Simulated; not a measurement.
# BaAu2 (P6/mmm): phonons along a line and the smearing

Does BaAu2 (P6/mmm) have a Kohn anomaly or a soft branch that a wide smearing hides? The first relaxation steps of the session are not shown, so no cell shown is the starting entry, unless a step says so.

Method: DFT PBEsol, scalar-relativistic, plane waves, PAW.

## Step 1: The cell after earlier relaxation steps

It takes space group P6/mmm (No. 191, hexagonal). The conventional cell has a = 4.786 Å, b = 4.786 Å, c = 4.104 Å, α = 90.00°, β = 90.00°, γ = 120.00°. Nearest to Ba lie 12 Au at 3.44 Å. Nearest to Au lie 3 Au at 2.76 Å and 6 Ba at 3.44 Å. Farther neighbours are not listed.

## Step 2: Tight relaxation

Residual forces and stress shift phonon frequencies, so the cell is relaxed again, with tight thresholds and the mesh and smearing of this input. Earlier relaxation steps are not shown.

The input, input.yaml:

```yaml
crystal:
  lattice:
    - [4.7855189278, 0.0, 0.0]
    - [-2.3927594639, 4.1443809618, 0.0]
    - [0.0, 0.0, 4.1043658734]
  atoms:
    - { symbol: Ba, position: [0.0, 0.0, 0.0] }
    - { symbol: Au, position: [0.3333333333, 0.6666666667, 0.5] }
    - { symbol: Au, position: [0.6666666667, 0.3333333333, 0.5] }
kpoints:
  mp_grid: { grid: [6, 6, 6] }
hamiltonian:
  xc: pbesol
scf:
  occupations: { method: methfessel_paxton, width: 0.2 }
output:
  forces: true
  stress: true
  eigenvalues: true
relax:
  adjacent_minimum: "off"
  f_tol: 0.001
  max_steps: 60
  cell: { stress_tol: 0.01 }
```

Command:

```bash
> dft run input.yaml --threads 4 --pin off --max-ram 8192MiB --backend cpu --events-out ev --progress --plain --runs-dir out
```

Numbers of over 12 decimals in the logs are rounded to 6 here.

What it wrote:

```text
[the first part of the log is left out]
  E_paw        = -24271.850389  (= ΣΔE_a)
  E_vpaw       = -765.628395  (= ΣTr[D̂ρ^β])
  E_aug_tail   = 0.002704  (compensation charges beyond the density's cutoff)
  E_ewald      = -5296.457210
  E_core_change = 0.770391  (= ΣΔE_core)
  E_smearing   = 0.004538  (= −TS)
  E_closure    = 0.000000  (closes the sum)
  Σ components = -31878.846018   (vs F -31878.846018, Δ=0.00e0)
--- Forces (eV/Å), atoms counted from 1 ---
  atom   1  Ba     0.00000000    -0.00000000     0.00000000
  atom   2  Au    -0.00000000     0.00000000     0.00000000
  atom   3  Au     0.00000000     0.00000000    -0.00000000
  max |Σ_I F_I| component: 2.78e-17 eV/Å
--- Stress (GPa, compression-positive) ---
        0.003888      -0.000000       0.000000
       -0.000000       0.003888      -0.000000
        0.000000      -0.000000      -0.001035
  P = ⅓ Tr σ = 0.0022 GPa (0.022 kbar)
--- Band table (eV; the first three rows and the last of 28) ---
  k-point 0: bands = ["-92.6524", "-92.6395", "-44.1173", "-44.1173", "-44.0329", "-44.0055", "-43.9774", "-43.9774", "-14.9123", "-0.1061", "-0.1061", "0.0223", "5.8912", "7.8695", "8.2812", "8.2812", "8.3364", "8.3364", "8.7705", "8.7705", "9.1921", "9.4445", "9.4445", "13.9901", "13.9901", "14.7188", "16.0128", "16.3747", "17.8871"]
  k-point 1: bands = ["-92.6524", "-92.6395", "-44.1173", "-44.1173", "-44.0331", "-44.0056", "-43.9773", "-43.9773", "-14.9029", "-0.1597", "-0.0903", "-0.0903", "6.1876", "8.0603", "8.1734", "8.1734", "8.3648", "8.3648", "8.6483", "8.6483", "9.3192", "9.5151", "9.5151", "14.2597", "14.3655", "14.3655", "15.9513", "16.1258", "17.3491"]
  k-point 2: bands = ["-92.6524", "-92.6395", "-44.1173", "-44.1173", "-44.0334", "-44.0059", "-43.9773", "-43.9773", "-14.8840", "-0.4872", "-0.0582", "-0.0582", "6.7392", "8.0131", "8.0131", "8.3795", "8.3795", "8.4496", "8.4496", "8.6875", "9.5933", "9.6096", "9.6096", "12.3365", "15.3750", "15.3750", "16.5306", "16.7246", "16.7246"]
  k-point 27: bands = ["-92.6460", "-92.6460", "-44.1310", "-44.0475", "-44.0475", "-44.0198", "-44.0198", "-43.9635", "-14.8612", "-0.4791", "-0.2176", "-0.2176", "7.3338", "7.5249", "7.5249", "7.7978", "8.8499", "8.8499", "9.4589", "9.4589", "9.8167", "10.0086", "10.0086", "10.7368", "13.7220", "13.7220", "14.2816", "18.0082", "18.7722"]
--- Relaxed structure (4 steps of the walk, 4 accepted, 1 SCFs on fresh bases) ---
  F+E_penalty+E_count = -31878.84601803 eV   max|allowed force component| = 2.776e-17 eV/Å   (the final SCF, on the basis selected at the relaxed cell)
  cell:  # Å, volume = 82.0300 Å³
    - [4.755167, 0.0, 0.0]
    - [-2.377583, 4.118095, 0.0]
    - [0.0, 0.0, 4.189004]
  atoms:
    - { symbol: Ba, position: [0, 0, 0.0] }
    - { symbol: Au, position: [0.333333, 0.666667, 0.500000] }
    - { symbol: Au, position: [0.666667, 0.333333, 0.500000] }
```

Wall time 4.6 s (4 threads of Arm Neoverse V2, shared host); peak memory 0.43 GiB.

Step by step:

```tsv
step	energy less that of the first step (eV)	largest force component (eV/Å)	pressure (GPa)	volume (Å³)
1	0.0000	0.0000	-0.10	81.40
2	-0.0044	0.0000	0.22	81.48
3	-0.0050	0.0000	-0.12	82.27
4	-0.0052	0.0000	0.00	82.03
5	-0.0052	0.0000	0.00	82.03
```

The log counts 1 steps on a newly chosen plane-wave basis, not all of them marked here; energy and pressure can jump at such steps.

```tsv
conventional cell, symmetrised	before	after	change
a (Å)	4.786	4.755	-0.6 %
b (Å)	4.786	4.755	-0.6 %
c (Å)	4.104	4.189	+2.1 %
volume (Å³/atom)	27.13	27.34	+0.8 %
```

The relaxed structure:

```xyz
3
Lattice="4.7552 0.0000 0.0000 -2.3776 4.1181 0.0000 0.0000 0.0000 4.1890" Properties=species:S:1:pos:R:3 pbc="T T T"
Ba    0.0000    0.0000    0.0000
Au    0.0000    2.7454    2.0945
Au    2.3776    1.3727    2.0945
```

This step gave:

| Property | Result |
| --- | --- |
| pressure | 0.002247 GPa |
| volume per atom | 27.34 Å³ |
| metallic on mesh | yes |
| gap on the k-mesh | 0 eV |

The largest force is now zero by symmetry and the largest stress component 0.0039 GPa, small enough for phonons.

## Step 3: Wavevectors along a line: Fermi–Dirac smearing of 0.1 eV

Each wavevector is solved by itself, so no interpolation smooths a dip of the branch.

The input, input.yaml:

```yaml
crystal:
  lattice:
    - [4.7551666165, 0.0, 0.0]
    - [-2.3775833082, 4.1180950891, 0.0]
    - [0.0, 0.0, 4.1890036316]
  atoms:
    - { symbol: Ba, position: [0.0, 0.0, 0.0] }
    - { symbol: Au, position: [0.3333333333, 0.6666666667, 0.5] }
    - { symbol: Au, position: [0.6666666667, 0.3333333333, 0.5] }
kpoints:
  mp_grid: { grid: [9, 9, 9] }
hamiltonian:
  xc: pbesol
scf:
  occupations: { method: fermi_dirac, width: 0.1 }
output:
  eigenvalues: true
phonons:
  method: dfpt
  qpoints: [[0, 0, 0], [0.333333333, 0.0, 0.0]]
```

What it wrote:

```text
The run solves and reports these wavevectors of phonons.qpoints, in the list's order, at another value: [0.333333333, 0.0, 0.0] as [0.333333, 0.0, 0.0].
[...]
Crystal: 3 atoms, lattice volume = 82.030 Å³
Basis set: ecut = 420 eV, 1591 PW (Γ), exchange–correlation on 64×64×60 points (8 copies of the dense FFT grid, shifted against one another)
Bands: 29, of which v1, the nominal top of the filled ones, is band 24 counted from 1 (23 counted from 0)
Symmetry: 24 space group operations
k-points: 60 of 729
[...]
SCF iter   1: F=—  HF=-31878.867031 eV  |F-HF|=—  |Δ(HF+E_count)|=         —  Δρ=4.36e-3  dr2=2.57e-2  ethr=1.77e-3  ⟨swp⟩=7.7  Hψ=8534  notcnv=0
[...]
SCF iter  11: F=-31878.858399 eV  HF=-31878.858399 eV  |F-HF|=3.64e-12  |Δ(HF+E_count)|=  7.28e-12  Δρ=2.71e-8  dr2=6.66e-13  ethr=1.00e-12  ⟨swp⟩=6.5  Hψ=9158  notcnv=0
SCF 1 converged in 11 iterations: F = -31878.858399 eV  dr2 = 6.66e-13
[...]
NSCF: frozen V_eff on 60 k-points
[...]
DFPT response loops at q = (0, 0, 0) (fractional): preconditioner auto → Kerker (q_TF=auto, 2.495 Å⁻¹) (partly filled bands, converged f_vac=0.000); β = 1.00, the filter's whole step (`scf.mixing.beta` (0.50) is not read by the response loops under this deck's `scf.mixing.preconditioner`; to damp them name `kerker` or `kerker_dos`, under which they read `scf.mixing.beta`, and type it under 1.00, their step now; both keys bind the ground state too); Broyden in place of MSR1
[...]
SCF converged after 11 iterations
Free energy (F): -31878.858399 eV
[...]
Internal energy: -31878.826574 eV  (E = F + TS)
E sigma→0 (E₀):  -31878.842486 eV
Entropy (-TS):   -0.031825 eV (-10.608 meV/atom)
Fermi energy:    12.889038 eV
[...]
--- Band table (eV; the first three rows and the last of 60) ---
  k-point 0: bands = [... 20 lower, 9.1789, 9.4446, 9.4446, 13.9863, 13.9863, 14.7334, 16.0152, 16.3677, ... 1 higher]
  k-point 1: bands = [... 20 lower, 9.2379, 9.4809, 9.4809, 14.1564, 14.1564, 14.6210, 15.9901, 16.0634, ... 1 higher]
  k-point 2: bands = [... 20 lower, 9.3934, 9.5513, 9.5513, 13.6612, 14.6396, 14.6396, 16.2157, 16.2210, ... 1 higher]
  k-point 59: bands = [... 20 lower, 9.8180, 10.0442, 10.0442, 10.7518, 13.7665, 13.7665, 14.2068, 17.9016, ... 1 higher]
--- Phonons (Γ-DFPT): 4 representative perturbations + reference (Σ response iterations 12) ---
  ASR residual: 7.249e-5 → 0.000e0 eV/Å²; symmetrization residual: 2.058e-5 eV/Å²
  ASR residual per site (eV/Å²): 2.66e-5 7.25e-5 7.25e-5
  Γ frequencies (cm⁻¹): 0.00 0.00 0.00 44.87 80.50 80.50 83.97 117.22 117.22
  non-analytic LO–TO correction: not included (Born effective charges unavailable; polar crystals: no LO–TO splitting at Γ)
--- Phonons (arbitrary-q DFPT): 2 explicit q-points ---
  q = [0, 0, 0] (of the zone-centre solve; hermiticity 7.37e-6, symmetrization 3.77e-10): 0.00 0.00 0.00 44.87 80.50 80.50 83.97 117.22 117.22
  q = [0.333333, 0, 0] (4 solved perturbations in 1260 linear systems a pass and spin channel, the states on 405 of 729 k-point pairs; hermiticity 5.58e-6, symmetrization 1.20e-10): 30.30 34.68 47.96 64.48 71.38 79.60 85.53 112.18 123.84
  sum rule: each row above includes the acoustic sum rule's correction from the zone centre's row sums; it moved no ω² by more than (0.32 cm⁻¹)²
```

The job ended after 81 s (4 threads; peak memory 2.3 GiB; 5.3 min of CPU time).

Each wavevector solved by linear response. Frequency against |q| along the line; 7 of 9 lines:

```tsv
|q| along the line (Å⁻¹)	mode 1 (cm⁻¹)	mode 2 (cm⁻¹)	mode 3 (cm⁻¹)	mode 4 (cm⁻¹)	mode 5 (cm⁻¹)	mode 6 (cm⁻¹)	mode 7 (cm⁻¹)
0.000	0	0	0	44.9	80.5	80.5	84.0
0.509	30.3	34.7	48.0	64.5	71.4	79.6	85.5
```

## Step 4: Phonons along a line: Fermi–Dirac smearing of 0.25 eV

The smearing blurs the Fermi surface that screens the phonons; a Fermi–Dirac width is an electronic temperature.

Edit input.yaml of step 3 so:

```diff
@@ -14,3 +14,3 @@
 scf:
-  occupations: { method: fermi_dirac, width: 0.1 }
+  occupations: { method: fermi_dirac, width: 0.25 }
 output:
```

Wider smearing eases the sum over k-points of a metal but moves the result away from its zero-temperature value.

What it wrote:

```text
band count auto-derived: 31 (N_el = 48.0; filled up to band 24; 29 by the electrons, moments and atoms)
[...]
Crystal: 3 atoms, lattice volume = 82.030 Å³
Basis set: ecut = 420 eV, 1591 PW (Γ), exchange–correlation on 64×64×60 points (8 copies of the dense FFT grid, shifted against one another)
Bands: 31, of which v1, the nominal top of the filled ones, is band 24 counted from 1 (23 counted from 0)
[... 1 set-up line as in the run before ...]
k-points: 60 of 729
[...]
SCF iter   1: F=—  HF=-31878.963012 eV  |F-HF|=—  |Δ(HF+E_count)|=         —  Δρ=4.85e-3  dr2=3.29e-2  ethr=1.77e-3  ⟨swp⟩=8.7  Hψ=9472  notcnv=0
[...]
SCF iter  11: F=-31878.951797 eV  HF=-31878.951797 eV  |F-HF|=1.09e-11  |Δ(HF+E_count)|=  1.09e-11  Δρ=3.85e-8  dr2=1.40e-12  ethr=1.00e-12  ⟨swp⟩=7.3  Hψ=9296  notcnv=0
SCF 1 converged in 11 iterations: F = -31878.951797 eV  dr2 = 1.40e-12
[...]
WARN: eigensolver did not converge (k=1): 1 band(s) unlocked after 20 sweeps at ethr=2.08e-12 eV (storage-precision floor; scheduled 1.00e-12 eV) (lowest unlocked band 30, counted from 0; max residual 2.40e-5 eV among the unlocked bands, 2.40e-5 eV over every band; other slots of this pass that fall short are told together in one closing line; warning suppressed until the next SCF loop or pass starts)
WARN: eigensolver did not converge in 9 slots of this pass, the one above among them; of largest residual over every band (k=1): 1 band(s) unlocked (lowest unlocked band 30, counted from 0; max residual 2.40e-5 eV among the unlocked bands, 2.40e-5 eV over every band); of lowest unlocked band (k=1): band 30
[...]
SCF converged after 11 iterations
Free energy (F): -31878.951797 eV
[...]
Internal energy: -31878.720031 eV  (E = F + TS)
E sigma→0 (E₀):  -31878.835914 eV
Entropy (-TS):   -0.231766 eV (-77.255 meV/atom)
Fermi energy:    12.824018 eV
[...]
--- Band table (eV; the first three rows and the last of 60) ---
  k-point 0: bands = [... 20 lower, 9.1649, 9.4284, 9.4284, 13.9877, 13.9877, 14.7385, 16.0062, 16.3662, ... 3 higher]
  k-point 1: bands = [... 20 lower, 9.2236, 9.4646, 9.4646, 14.1576, 14.1576, 14.6240, 15.9909, 16.0547, ... 3 higher]
  k-point 2: bands = [... 20 lower, 9.3786, 9.5347, 9.5347, 13.6606, 14.6404, 14.6404, 16.2132, 16.2210, ... 3 higher]
  k-point 59: bands = [... 20 lower, 9.8006, 10.0334, 10.0334, 10.7296, 13.7688, 13.7688, 14.2025, 17.9097, ... 3 higher]
[...]
ASR residual: 2.128e-4 → 0.000e0 eV/Å²; symmetrization residual: 3.106e-5 eV/Å²
  ASR residual per site (eV/Å²): 2.03e-4 2.13e-4 2.13e-4
  Γ frequencies (cm⁻¹): 0.00 0.00 0.00 48.60 80.67 80.67 84.81 117.35 117.35
[...]
--- Phonons (arbitrary-q DFPT): 2 explicit q-points ---
[...]
```

Wall time 86 s (4 threads); peak memory 2.4 GiB.

Each wavevector solved by linear response. Frequency against |q| along the line; 7 of 9 lines:

```tsv
|q| along the line (Å⁻¹)	mode 1 (cm⁻¹)	mode 2 (cm⁻¹)	mode 3 (cm⁻¹)	mode 4 (cm⁻¹)	mode 5 (cm⁻¹)	mode 6 (cm⁻¹)	mode 7 (cm⁻¹)
0.000	0	0	0	48.6	80.7	80.7	84.8
0.509	30.4	34.4	48.8	65.0	71.0	80.0	84.7
```

Against step 3 (now smearing width 0.25 eV), the free energy moves by -31.1 meV an atom.

## Step 5: Wavevectors along a line: Fermi–Dirac smearing of 0.04 eV

The smearing blurs the Fermi surface that screens the phonons; a Fermi–Dirac width is an electronic temperature.

Edit input.yaml of step 4 so:

```diff
@@ -14,3 +14,3 @@
 scf:
-  occupations: { method: fermi_dirac, width: 0.25 }
+  occupations: { method: fermi_dirac, width: 0.04 }
 output:
```

Narrower smearing comes nearer the zero-temperature value but asks more of the mesh.

What it wrote:

```text
[...]
Crystal: 3 atoms, lattice volume = 82.030 Å³
Basis set: ecut = 420 eV, 1591 PW (Γ), exchange–correlation on 64×64×60 points (8 copies of the dense FFT grid, shifted against one another)
Bands: 29, of which v1, the nominal top of the filled ones, is band 24 counted from 1 (23 counted from 0)
[... 1 set-up line as in the run before ...]
k-points: 60 of 729
[...]
SCF iter   1: F=—  HF=-31878.854880 eV  |F-HF|=—  |Δ(HF+E_count)|=         —  Δρ=4.26e-3  dr2=2.40e-2  ethr=1.77e-3  ⟨swp⟩=8.2  Hψ=8828  notcnv=0
[...]
SCF iter  10: F=-31878.846716 eV  HF=-31878.846716 eV  |F-HF|=7.28e-12  |Δ(HF+E_count)|=  7.28e-12  Δρ=2.25e-8  dr2=6.82e-13  ethr=1.00e-12  ⟨swp⟩=8.1  Hψ=9073  notcnv=0
SCF 1 converged in 10 iterations: F = -31878.846716 eV  dr2 = 6.82e-13
[...]
SCF converged after 10 iterations
Free energy (F): -31878.846716 eV
[...]
Internal energy: -31878.843647 eV  (E = F + TS)
E sigma→0 (E₀):  -31878.845181 eV
Entropy (-TS):   -0.003069 eV (-1.023 meV/atom)
Fermi energy:    12.866744 eV
[...]
--- Band table (eV; the first three rows and the last of 60) ---
  k-point 0: bands = [... 20 lower, 9.1811, 9.4466, 9.4466, 13.9859, 13.9859, 14.7321, 16.0161, 16.3679, ... 1 higher]
  k-point 1: bands = [... 20 lower, 9.2400, 9.4830, 9.4830, 14.1560, 14.1560, 14.6202, 15.9897, 16.0644, ... 1 higher]
  k-point 2: bands = [... 20 lower, 9.3956, 9.5533, 9.5533, 13.6614, 14.6393, 14.6393, 16.2142, 16.2219, ... 1 higher]
  k-point 59: bands = [... 20 lower, 9.8202, 10.0452, 10.0452, 10.7543, 13.7663, 13.7663, 14.2068, 17.9004, ... 1 higher]
[...]
ASR residual: 3.702e-5 → 0.000e0 eV/Å²; symmetrization residual: 2.622e-5 eV/Å²
  ASR residual per site (eV/Å²): 2.77e-5 3.70e-5 3.70e-5
  Γ frequencies (cm⁻¹): 0.00 0.00 0.00 44.47 80.33 80.33 83.81 117.92 117.92
[...]
--- Phonons (arbitrary-q DFPT): 2 explicit q-points ---
[...]
```

Wall time 79 s (4 threads); peak memory 2.3 GiB; 5.1 min of CPU time.

Each wavevector solved by linear response. The frequency by |q| along the line; 7 of 9 lines:

```tsv
|q| along the line (Å⁻¹)	mode 1 (cm⁻¹)	mode 2 (cm⁻¹)	mode 3 (cm⁻¹)	mode 4 (cm⁻¹)	mode 5 (cm⁻¹)	mode 6 (cm⁻¹)	mode 7 (cm⁻¹)
0.000	0	0	0	44.5	80.3	80.3	83.8
0.509	30.6	34.8	48.1	64.4	71.5	79.7	85.9
```

Against step 3 (now smearing width 0.04 eV), the free energy moves by +3.9 meV an atom.

## Step 6: Wavevectors along a line: Methfessel–Paxton smearing of 0.2 eV

Each wavevector is solved by itself, so no interpolation smooths a dip of the branch.

Edit input.yaml of step 5 so:

```diff
@@ -14,3 +14,3 @@
 scf:
-  occupations: { method: fermi_dirac, width: 0.04 }
+  occupations: { method: methfessel_paxton, width: 0.2 }
 output:
```

What it wrote:

```text
[...]
Crystal: 3 atoms, lattice volume = 82.030 Å³
Basis set: ecut = 420 eV, 1591 PW (Γ), exchange–correlation on 64×64×60 points (8 copies of the dense FFT grid, shifted against one another)
Bands: 29, of which v1, the nominal top of the filled ones, is band 24 counted from 1 (23 counted from 0)
[... 1 set-up line as in the run before ...]
k-points: 60 of 729
[...]
SCF iter   1: F=—  HF=-31878.851342 eV  |F-HF|=—  |Δ(HF+E_count)|=         —  Δρ=4.24e-3  dr2=2.36e-2  ethr=1.77e-3  ⟨swp⟩=7.2  Hψ=8181  notcnv=0
[...]
SCF iter  10: F=-31878.843252 eV  HF=-31878.843252 eV  |F-HF|=1.82e-11  |Δ(HF+E_count)|=  1.09e-11  S|Δr|=    0.00e0  Δρ=1.78e-8  dr2=3.44e-13  ethr=1.00e-12  ⟨swp⟩=7.3  Hψ=10306  notcnv=0
SCF 1 converged in 10 iterations: F = -31878.843252 eV  dr2 = 3.44e-13
[...]
SCF converged after 10 iterations
Stability not checked: this state was not tested for a lower state beside it, because cold or Methfessel-Paxton smearing, or corrected tetrahedra, fill the levels in a way that the test cannot read (fill_not_monotonic; see scf.lower_state_search)
Free energy (F): -31878.843252 eV
[...]
Internal energy: -31878.846773 eV  (E = F + TS)
E sigma→0 (E₀):  -31878.844133 eV
Entropy (-TS):   0.003521 eV (1.174 meV/atom)
Fermi energy:    12.885340 eV
[...]
--- Band table (eV; the first three rows and the last of 60) ---
  k-point 0: bands = [... 20 lower, 9.1816, 9.4474, 9.4474, 13.9858, 13.9858, 14.7320, 16.0166, 16.3679, ... 1 higher]
  k-point 1: bands = [... 20 lower, 9.2406, 9.4838, 9.4838, 14.1560, 14.1560, 14.6201, 15.9897, 16.0648, ... 1 higher]
  k-point 2: bands = [... 20 lower, 9.3961, 9.5542, 9.5542, 13.6613, 14.6392, 14.6392, 16.2142, 16.2223, ... 1 higher]
  k-point 59: bands = [... 20 lower, 9.8210, 10.0459, 10.0459, 10.7555, 13.7660, 13.7660, 14.2073, 17.8999, ... 1 higher]
[...]
ASR residual: 8.154e-5 → 0.000e0 eV/Å²; symmetrization residual: 1.981e-5 eV/Å²
  ASR residual per site (eV/Å²): 5.63e-5 8.15e-5 8.15e-5
  Γ frequencies (cm⁻¹): 0.00 0.00 0.00 44.22 80.29 80.29 83.81 117.50 117.50
[...]
--- Phonons (arbitrary-q DFPT): 2 explicit q-points ---
[...]
```

Wall time 81 s (4 threads); peak memory 2.3 GiB.

Each wavevector solved by linear response. Table of frequency by |q| along the line; 7 of 9 lines:

```tsv
|q| along the line (Å⁻¹)	mode 1 (cm⁻¹)	mode 2 (cm⁻¹)	mode 3 (cm⁻¹)	mode 4 (cm⁻¹)	mode 5 (cm⁻¹)	mode 6 (cm⁻¹)	mode 7 (cm⁻¹)
0.000	0	0	0	44.2	80.3	80.3	83.8
0.509	30.5	34.8	48.1	64.4	71.5	79.7	85.8
```

Against step 3 (now occupations Methfessel-Paxton and smearing width 0.2 eV), the free energy moves by +5.0 meV an atom.

## Step 7: The lowest branch at each setting

Table of lowest frequency by |q| along the line:

```tsv
|q| along the line (Å⁻¹)	fermi dirac 0.1 eV, k 9x9x9 (cm⁻¹)	fermi dirac 0.25 eV, k 9x9x9 (cm⁻¹)	fermi dirac 0.04 eV, k 9x9x9 (cm⁻¹)	methfessel paxton 0.2 eV, k 9x9x9 (cm⁻¹)
0.000	0	0	0	0
0.509	30.3	30.4	30.6	30.5
```

## Step 8: Results

* phonon run of the rows without a label of their own: PBEsol, k 9×9×9
* lowest branch at the last solved point, Fermi–Dirac 0.1 eV: 30.3 cm⁻¹ at |q| = 0.509 Å⁻¹
* lowest branch at the last solved point, Fermi–Dirac 0.25 eV: 30.4 cm⁻¹ at |q| = 0.509 Å⁻¹
* lowest branch at the last solved point, Fermi–Dirac 0.04 eV: 30.6 cm⁻¹ at |q| = 0.509 Å⁻¹
* lowest branch at the last solved point, Methfessel–Paxton 0.2 eV: 30.5 cm⁻¹ at |q| = 0.509 Å⁻¹

**Reading.** No branch softens by more than 4 % of the top frequency as the smearing narrows, so no anomaly that hangs on the smearing shows at these points. The line holds 2 wavevectors, so a narrow dip between them would be missed. Between Fermi–Dirac 0.25 eV and Fermi–Dirac 0.04 eV the largest change, with modes counted by rank of frequency, is in mode 4 at |q| = 0 Å⁻¹, from 48.6 to 44.5 cm⁻¹. Where branches cross, a count by rank can hide a softening. At the narrowest width the k mesh may not resolve the Fermi surface, so part of the change can be mesh noise. Spin–orbit coupling, left out here, matters for Au.

[Logs are printed without paths, hosts, clocks, repeated set-up lines and the standing remarks that a program may print on its own settings, such as how far it seeks lower states.]

[Hosts, paths, dates, database ids (printed as entryN), source tags and the programs' standing remarks are cut or masked in the printed files.]
